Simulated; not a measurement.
# SbAs (R3m): phonons up a ladder of methods, part 2 of 3

Wanted: the same phonon run on SbAs (R3m) at several levels of theory.

DFT PBEsol, scalar-relativistic, plane waves, PAW; PAW set soft_1 (the session's first sound run).

So far. Step 3 (Tight relaxation): The largest force component left is 0.044 meV/Å and the pressure is 0.000 GPa, within the tolerances set. The cell now holds 25.01 Å³/atom.

### Step 4. Phonons at this level, cutoff 420 eV, level PBEsol, PAW; PAW set soft 1

Phonons at the base level, against which the other rungs are read.

Input file input.yaml:

```yaml
crystal:
  lattice:
    - [2.0291533196, 1.1715322153, 3.5075506208]
    - [-2.0291533196, 1.1715322153, 3.5075506208]
    - [0.0, -2.3430644306, 3.5075506208]
  atoms:
    - { symbol: Sb, position: [0.2336738731, 0.2336738731, 0.2336738731] }
    - { symbol: As, position: [0.7663241269, 0.7663241269, 0.7663241269] }
kpoints:
  mp_grid: { grid: [12, 12, 12] }
hamiltonian:
  xc: pbesol
  pseudopotentials: { kind: paw, paw: { folder: soft_1 }, xc_functional: pbe }
scf:
  occupations: { method: methfessel_paxton, width: 0.2 }
output:
  eigenvalues: true
phonons:
  method: dfpt
```

Command:

```bash
$ dft run input.yaml --threads 4 --pin off --max-ram 16384MiB --backend cpu --events-out ev --progress --plain --runs-dir out
```

Numbers of over 12 decimals in the logs are rounded to 6 here.

Output:

```text
[...]
Crystal: 2 atoms, lattice volume = 50.029 Å³
Basis set: ecut = 420 eV, 965 PW (Γ), exchange–correlation on 60×60×60 points (8 copies of the dense FFT grid, shifted against one another)
Bands: 19, of which v1, the nominal top of the filled ones, is band 15 counted from 1 (14 counted from 0)
Symmetry: 6 space group operations
k-points: 476 of 1728 (irreducible under 2 space group operations, time reversal used)
[...]
SCF iter   1: F=—  HF=-11221.236718 eV  |F-HF|=—  |Δ(HF+E_count)|=         —  Δρ=1.91e-2  dr2=1.45e-1  ethr=3.10e-3  ⟨swp⟩=5.5  Hψ=44040  notcnv=0
[...]
SCF iter  10: F=-11221.212309 eV  HF=-11221.212309 eV  |F-HF|=3.64e-12  |Δ(HF+E_count)|=  2.18e-11  S|Δr|=    0.00e0  Δρ=6.31e-8  dr2=1.30e-12  ethr=1.00e-12  ⟨swp⟩=6.0  Hψ=41834  notcnv=0
SCF 1 converged in 10 iterations: F = -11221.212309 eV  dr2 = 1.30e-12
[...]
DFPT response loops at Γ: preconditioner auto → Kerker (q_TF=auto, 2.505 Å⁻¹) (partly filled bands, converged f_vac=0.000); β = 1.00, the filter's whole step (`scf.mixing.beta` (0.50) is not read by the response loops under this deck's `scf.mixing.preconditioner`; to damp them name `kerker` or `kerker_dos`, under which they read `scf.mixing.beta`, and type it under 1.00, their step now; both keys bind the ground state too); Broyden in place of MSR1
SCF converged after 10 iterations
[...]
Free energy (F): -11221.212309 eV
[...]
Internal energy: -11221.213617 eV  (E = F + TS)
E sigma→0 (E₀):  -11221.212636 eV
Entropy (-TS):   0.001307 eV (0.654 meV/atom)
Fermi energy:    10.516949 eV
[...]
--- Band table (eV; the first three rows and the last of 476) ---
  k-point 0: bands = [... 11 lower, 5.3903, 8.4175, 8.6177, 8.6177, 12.9941, 13.7054, 13.7054, 16.2409]
  k-point 1: bands = [... 11 lower, 5.0152, 8.4411, 8.5974, 8.7680, 12.9405, 13.4596, 13.4881, 15.8525]
  k-point 2: bands = [... 11 lower, 4.1313, 8.4380, 8.5496, 9.1016, 12.6202, 12.8837, 12.9280, 15.6204]
  k-point 475: bands = [... 11 lower, 0.9002, 9.0687, 9.0687, 9.9106, 10.8129, 10.8129, 11.8199, 18.2959]
--- Phonons (Γ-DFPT): 4 representative perturbations + reference, on 476 of 1728 k-points (Σ response iterations 12) ---
  k mesh reduced under 2 symmetry operations, with k and −k counted as one. Each operation leaves every solved perturbation unchanged. A smaller set is not used because it would not reduce the number of displacements times k-points to solve
  ASR residual: 1.071e-4 → 0.000e0 eV/Å²; symmetrization residual: 2.925e-5 eV/Å²
  ASR residual per site (eV/Å²): 3.61e-5 1.07e-4
  Γ frequencies (cm⁻¹): 0.00 0.00 0.00 122.02 122.02 174.27
  non-analytic LO–TO correction: not included (Born effective charges unavailable; polar crystals: no LO–TO splitting at Γ)
```

Elapsed: 64 s, on 4 threads of Arm Neoverse V1, shared host; peak memory 1.5 GiB.

This step gave:

* sum-rule residual before enforcement: 1.07e-4 eV/Å²
* point group: 3m
* highest optical mode at the zone centre (no LO-TO term): 174.3 cm⁻¹
* lowest optical zone-centre mode: 122.0 cm⁻¹

Patterns of degenerate modes are one choice out of their space. The modes at Γ (shares of kinetic energy by element, %):

| mode | frequency (cm⁻¹) | symmetry | Sb % | As % |
| --- | --- | --- | --- | --- |
| 1 | 0.0 | acoustic | 62 | 38 |
| 2 | 0.0 | acoustic | 62 | 38 |
| 3 | 0.0 | acoustic | 62 | 38 |
| 4 | 122.0 | E | 38 | 62 |
| 5 | 122.0 | E | 38 | 62 |
| 6 | 174.3 | A1 | 38 | 62 |

Displacements in mode 5 (122.0 cm⁻¹), the largest set to 1:
```
Sb1 -0.62  0.00  0.00
As2  1.00  0.00  0.00
```

Displacements in mode 6 (174.3 cm⁻¹), the largest set to 1:
```
Sb1  0.00  0.00 -0.62
As2  0.00  0.00  1.00
```

Acoustic zeros apart, the lowest mode solved is real, 122 cm⁻¹.

### Step 5. Relaxation at the next level, cutoff 420 eV, level LDA, PAW; PAW set soft 1

LDA is the simplest rung. It overbinds, so a smaller cell is to be expected. The cell is relaxed at this level first, starting from the base cell; the level goes from PBEsol, PAW; PAW set soft_1 to LDA, PAW; PAW set soft_1.

This step: DFT LDA, scalar-relativistic, plane waves, PAW; PAW set soft_1.

input.yaml, the sections that differ from step 4:

```yaml
hamiltonian:
  xc: lda
  pseudopotentials: { kind: paw, paw: { folder: soft_1 }, xc_functional: pbe }
output:
  forces: true
  stress: true
  eigenvalues: true
  write_density: true
  write_potential: true
  elf: true
  volumetric_format: npy
relax:
  adjacent_minimum: "off"
  f_tol: 0.001
  max_steps: 60
  cell: { stress_tol: 0.01 }
# crystal, kpoints, scf: as in step 4
# phonons: removed
```

Output:

```text
[...]
Crystal: 2 atoms, lattice volume = 50.029 Å³
Basis set: ecut = 420 eV, 965 PW (Γ)
Bands: 19, of which v1, the nominal top of the filled ones, is band 15 counted from 1 (14 counted from 0)
Symmetry: 6 space group operations
[...]
k-points: 189 of 1728 (time reversal used)
[...]
k-point 188: bands = [... 11 lower, 0.9204, 9.2103, 9.2103, 10.0641, 10.9382, 10.9382, 11.9963, 18.5742]
--- Relaxed structure (6 steps of the walk, 5 accepted, 1 SCFs on fresh bases) ---
[...]
cell:  # Å, volume = 48.9630 Å³
    - [2.016534, 1.164246, 3.475890]
    - [-2.016534, 1.164246, 3.475890]
    - [0, -2.328493, 3.475890]
  atoms:
    - { symbol: Sb, position: [0.233877, 0.233877, 0.233877] }
    - { symbol: As, position: [0.766121, 0.766121, 0.766121] }
[key lines of the parts left out:]
SCF converged after 6 iterations
Free energy (F): -11109.578027 eV
Fermi energy:    10.675427 eV
P = ⅓ Tr σ = -0.0018 GPa (-0.018 kbar)
```

The job ended after 39 s (4 threads; peak memory 0.52 GiB; 2.5 min of CPU time).

The steps of the relaxation:

| step | energy less that of the first step (eV) | largest force component (eV/Å) | pressure (GPa) | volume (Å³) |
| --- | --- | --- | --- | --- |
| 1 | 0.0000 | 0.0881 | -1.43 | 50.03 |
| 2 | 0.0001 | 0.1019 | 1.62 | 47.96 |
| 3 | -0.0047 | 0.0010 | -0.18 | 49.14 |
| 4 | -0.0048 | 0.0025 | 0.01 | 48.97 |
| 5 | -0.0048 | 0.0026 | 0.01 | 48.97 |
| 6 | -0.0048 | 0.0000 | 0.00 | 48.96 |
| 7* | -0.0046 | 0.0001 | 0.00 | 48.96 |

Relaxation steps marked * repeat the geometry before them on a plane-wave basis chosen anew for their cell, so energy and pressure can jump there. Relaxation step 2 was tried and not accepted.

The run keeps the 6 symmetry operations that it works with, so distortions that break them were not tested.

| conventional cell, symmetrised | before | after | change |
| --- | --- | --- | --- |
| a (Å) | 4.058 | 4.033 | -0.6 % |
| b (Å) | 4.058 | 4.033 | -0.6 % |
| c (Å) | 10.523 | 10.428 | -0.9 % |
| volume (Å³/atom) | 25.01 | 24.48 | -2.1 % |

Final coordinates:

```
Sb As
1.0
     2.01653    1.16425    3.47589
    -2.01653    1.16425    3.47589
     0.00000   -2.32849    3.47589
Sb As
1 1
Direct
  0.23388 0.23388 0.23388
  0.76612 0.76612 0.76612
```

Numbers from this step:

* pressure: -0.001847 GPa
* volume per atom: 24.48 Å³

ELF in the ac plane of the conventional cell at fractional y = 0.000, with atoms of Sb and As within 0.2 Å of it. It is the smooth field of the valence electrons, not physical close to the nuclei.

Ten even steps from '0' (0.03) to '9' (0.68), each cell a mean:
```
00013455542100
22234677654222
44556777776544
44567666676554
11356544466531
00356421356420
12565311246642
66764222235676
76533456533466
22124688753212
00125899874100
00135899874200
00135777764200
00125666654200
43224566653223
98743344433589
99985211236999
34897311258973
13798522368951
56897644568985
77776655567777
44445555555444
11124556553211
00012455432000
```
Columns run along a (4.0 Å), rows up along c (10.4 Å), edges of the conventional cell, whose origin can differ from the input's. Atoms in or near the plane, at fractional coordinates: Sb at (0.00, 0.77), As at (0.00, 0.23).

Valence density in the ac plane of the conventional cell at fractional y = 0.000, with atoms of Sb and As within 0.2 Å of it. It is the smooth field of the valence electrons, not physical close to the nuclei.

Values in e/Å³, 24 rows by 14 columns, each cell a mean:
```
 0  0  0  0  0  0  0  0  0  0  0  0  0  0
 0  0  0  0  0  0  0  0  0  0  0  0  0  0
 0  0  0  0  0  0  0  0  0  0  0  0  0  0
 1  1  1  0  0  0  0  0  0  0  0  0  1  1
 8  5  2  1  0  0  0  0  0  0  0  1  3  7
14  9  3  1  0  0  0  0  0  0  0  1  5 12
 7  4  2  0  0  0  0  0  0  0  0  1  3  6
 1  1  0  0  0  0  0  0  0  0  0  0  1  1
 0  0  0  0  0  0  0  0  0  0  0  0  0  0
 0  0  0  0  0  0  0  0  0  0  0  0  0  0
 0  0  0  0  0  0  0  0  0  0  0  0  0  0
 0  0  0  0  0  0  0  0  0  0  0  0  0  0
 0  0  0  0  0  0  0  0  0  0  0  0  0  0
 0  0  0  0  0  0  0  0  0  0  0  0  0  0
 0  0  0  0  0  0  0  0  0  0  0  0  0  0
 0  0  0  0  0  0  0  0  0  0  0  0  0  0
 1  1  1  0  0  0  0  0  0  0  0  0  1  1
21  9  2  0  0  0  0  0  0  0  0  1  3 14
33 14  2  1  0  0  0  0  0  0  0  1  5 22
 4  2  1  0  0  0  0  0  0  0  0  1  1  3
 0  0  0  0  0  0  0  0  0  0  0  0  0  0
 0  0  0  0  0  0  0  0  0  0  0  0  0  0
 0  0  0  0  0  0  0  0  0  0  0  0  0  0
 0  0  0  0  0  0  0  0  0  0  0  0  0  0
```
Columns run along a (4.0 Å), rows up along c (10.4 Å), edges of the conventional cell, whose origin can differ from the input's. Atoms in or near the plane, at fractional coordinates: Sb at (0.00, 0.77), As at (0.00, 0.23).

Electrostatic potential energy in the ac plane of the conventional cell at fractional y = 0.000, with atoms of Sb and As within 0.2 Å of it. With pseudopotentials it is smooth inside the atoms' cores, unlike the true potential.

Values in eV, 24 rows by 14 columns, each cell a mean:
```
 14  14  14  13  13  12  11  11  11  12  13  14  14  14
 12  13  13  13  12  11   9   9  10  11  12  13  13  13
  6   7   9  11  11  10   9   8   9  11  11  10   9   7
-18 -14  -4   6  10  11  10  10  11  10   8   2  -9 -16
-29 -28 -23  -6   7  11  12  12  12  10   3 -15 -27 -29
-29 -29 -27 -12   5  11  13  13  12   9   0 -21 -28 -29
-29 -28 -21  -4   8  12  13  13  13  10   4 -12 -25 -28
-13  -8   0   8  11  12  13  13  13  12  10   5  -4 -11
  9   9  11  12  12  12  12  12  12  12  12  11  10   9
 13  13  13  13  12  11  10   9  10  11  12  13  13  13
 14  14  14  13  11  10   8   8   9  10  12  13  14  14
 14  14  13  13  11   9   8   8   9  10  12  13  14  14
 14  14  13  12  10   8   6   6   7   9  11  13  13  14
 14  14  13  12  10   7   5   5   6   8  11  12  13  14
 13  13  13  12  11   9   8   7   8  10  12  13  13  13
  7   8  10  12  12  12  11  11  11  12  12  11  10   8
 -4  -5  -1   8  11  13  13  13  13  12  10   4  -3  -5
 14   8  -5  -1   9  12  13  13  13  12   6  -6   0  12
 14  12  -3  -3   9  12  12  13  12  11   5  -7   3  14
  2  -3  -6   4  10  10  10  10  10  10   8  -1  -6   0
  0   2   7  10  10   8   7   6   7   9  10   9   5   1
 12  12  12  12  10   7   5   4   6   8  11  12  12  12
 14  14  13  12  11   9   8   7   8  10  12  13  13  14
 14  14  14  13  12  11  10  10  11  12  13  13  14  14
```
Columns run along a (4.0 Å; values clipped at the 3rd and 97th percentile), rows up along c (10.4 Å), edges of the conventional cell, whose origin can differ from the input's. Atoms in or near the plane, at fractional coordinates: Sb at (0.00, 0.77), As at (0.00, 0.23).

The volume is 24.48 Å³/atom, -2.1 % against the base level.

### Step 6. Phonons at this level, cutoff 420 eV, level LDA, PAW; PAW set soft 1

Phonons at this level's own cell.

input.yaml, the sections that differ from step 5:

```yaml
crystal:
  lattice:
    - [2.016534075, 1.164246491, 3.4758904727]
    - [-2.016534075, 1.164246491, 3.4758904727]
    - [0.0, -2.3284929821, 3.4758904727]
  atoms:
    - { symbol: Sb, position: [0.2338767251, 0.2338767251, 0.2338767251] }
    - { symbol: As, position: [0.7661212749, 0.7661212749, 0.7661212749] }
output:
  eigenvalues: true
phonons:
  method: dfpt
# kpoints, hamiltonian, scf: as in step 5
# relax: removed
```

Output:

```text
[...]
Crystal: 2 atoms, lattice volume = 48.963 Å³
Basis set: ecut = 420 eV, 953 PW (Γ), exchange–correlation on 60×60×60 points (8 copies of the dense FFT grid, shifted against one another)
Bands: 19, of which v1, the nominal top of the filled ones, is band 15 counted from 1 (14 counted from 0)
Symmetry: 6 space group operations
k-points: 476 of 1728 (irreducible under 2 space group operations, time reversal used)
[...]
k-point 1: bands = [... 11 lower, 5.1514, 8.5731, 8.7178, 8.9027, 13.1394, 13.6558, 13.6788, 16.0697]
  k-point 2: bands = [... 11 lower, 4.2390, 8.5726, 8.6738, 9.2564, 12.8062, 13.0713, 13.1043, 15.8409]
  k-point 475: bands = [... 11 lower, 0.9204, 9.2103, 9.2103, 10.0641, 10.9382, 10.9382, 11.9963, 18.5742]
[...]
ASR residual: 7.659e-5 → 0.000e0 eV/Å²; symmetrization residual: 3.791e-5 eV/Å²
  ASR residual per site (eV/Å²): 3.48e-5 7.66e-5
  Γ frequencies (cm⁻¹): 0.00 0.00 0.00 121.36 121.36 175.20
[...]
[key lines of the parts left out:]
SCF converged after 10 iterations
Free energy (F): -11109.578027 eV
Fermi energy:    10.675428 eV
```

The job ended after 64 s (4 threads; peak memory 1.4 GiB; 4 min of CPU time).

Patterns of degenerate modes are one choice out of their space. Modes at Γ, with each element's share of the kinetic energy:

| mode | frequency (cm⁻¹) | symmetry | Sb % | As % |
| --- | --- | --- | --- | --- |
| 1 | 0.0 | acoustic | 62 | 38 |
| 2 | 0.0 | acoustic | 62 | 38 |
| 3 | 0.0 | acoustic | 62 | 38 |
| 4 | 121.4 | E | 38 | 62 |
| 5 | 121.4 | E | 38 | 62 |
| 6 | 175.2 | A1 | 38 | 62 |

The highest optical mode at the zone centre (no LO-TO term) is 175.2 cm⁻¹, +0.9 cm⁻¹ against the base run, at a volume -2.1 % from the base. Acoustic zeros apart, the lowest mode solved is real, 121 cm⁻¹.

### Step 7. Relaxation at the next level, cutoff 500 eV, level r2SCAN, PAW; PAW set soft 1

The meta-GGA r2SCAN uses the kinetic energy density and often gives cells nearer experiment than a GGA. The cell is relaxed at this level first, starting from the base cell; the level goes from PBEsol, PAW; PAW set soft_1 to r2SCAN, PAW; PAW set soft_1, with a cutoff of 500 eV.

This step: DFT r2SCAN, scalar-relativistic, plane waves, PAW; PAW set soft_1.

Input file input.yaml:

```yaml
crystal:
  lattice:
    - [2.0291533196, 1.1715322153, 3.5075506208]
    - [-2.0291533196, 1.1715322153, 3.5075506208]
    - [0.0, -2.3430644306, 3.5075506208]
  atoms:
    - { symbol: Sb, position: [0.2336738731, 0.2336738731, 0.2336738731] }
    - { symbol: As, position: [0.7663241269, 0.7663241269, 0.7663241269] }
kpoints:
  mp_grid: { grid: [12, 12, 12] }
hamiltonian:
  xc: r2scan
  pseudopotentials: { kind: paw, paw: { folder: soft_1 } }
scf:
  occupations: { method: methfessel_paxton, width: 0.2 }
output:
  forces: true
  stress: true
  eigenvalues: true
relax:
  adjacent_minimum: "off"
  f_tol: 0.001
  max_steps: 60
  cell: { stress_tol: 0.01 }
```

Output:

```text
[...]
Crystal: 2 atoms, lattice volume = 50.029 Å³
Basis set: ecut = 500 eV, 1279 PW (Γ), exchange–correlation on 128×128×128 points (64 copies of the dense FFT grid, shifted against one another)
Bands: 19, of which v1, the nominal top of the filled ones, is band 15 counted from 1 (14 counted from 0)
Symmetry: 6 space group operations
[...]
k-point 188: bands = [... 11 lower, 0.2049, 8.0446, 8.0446, 9.2905, 10.4578, 10.4578, 11.3816, 17.4734]
--- Relaxed structure (7 steps of the walk, 7 accepted, 1 SCFs on fresh bases) ---
[...]
cell:  # Å, volume = 53.2885 Å³
    - [2.031439, 1.172852, 3.727649]
    - [-2.031439, 1.172852, 3.727649]
    - [0, -2.345704, 3.727649]
  atoms:
    - { symbol: Sb, position: [0.228596, 0.228596, 0.228596] }
    - { symbol: As, position: [0.771402, 0.771402, 0.771402] }
[key lines of the parts left out:]
SCF converged after 8 iterations
Free energy (F): -11363.788740 eV
Fermi energy:    9.811356 eV
P = ⅓ Tr σ = 0.0047 GPa (0.047 kbar)
```

Run time: 1.9 min. Hardware: 4 threads; peak memory 0.78 GiB.

(Part 2 of 3 ends here.)

[Logs are printed without paths, hosts, clocks, repeated set-up lines and the standing remarks that a program may print on its own settings, such as how far it seeks lower states.]

[Hosts, paths, dates, database ids (printed as entryN), source tags and the programs' standing remarks are cut or masked in the printed files.]
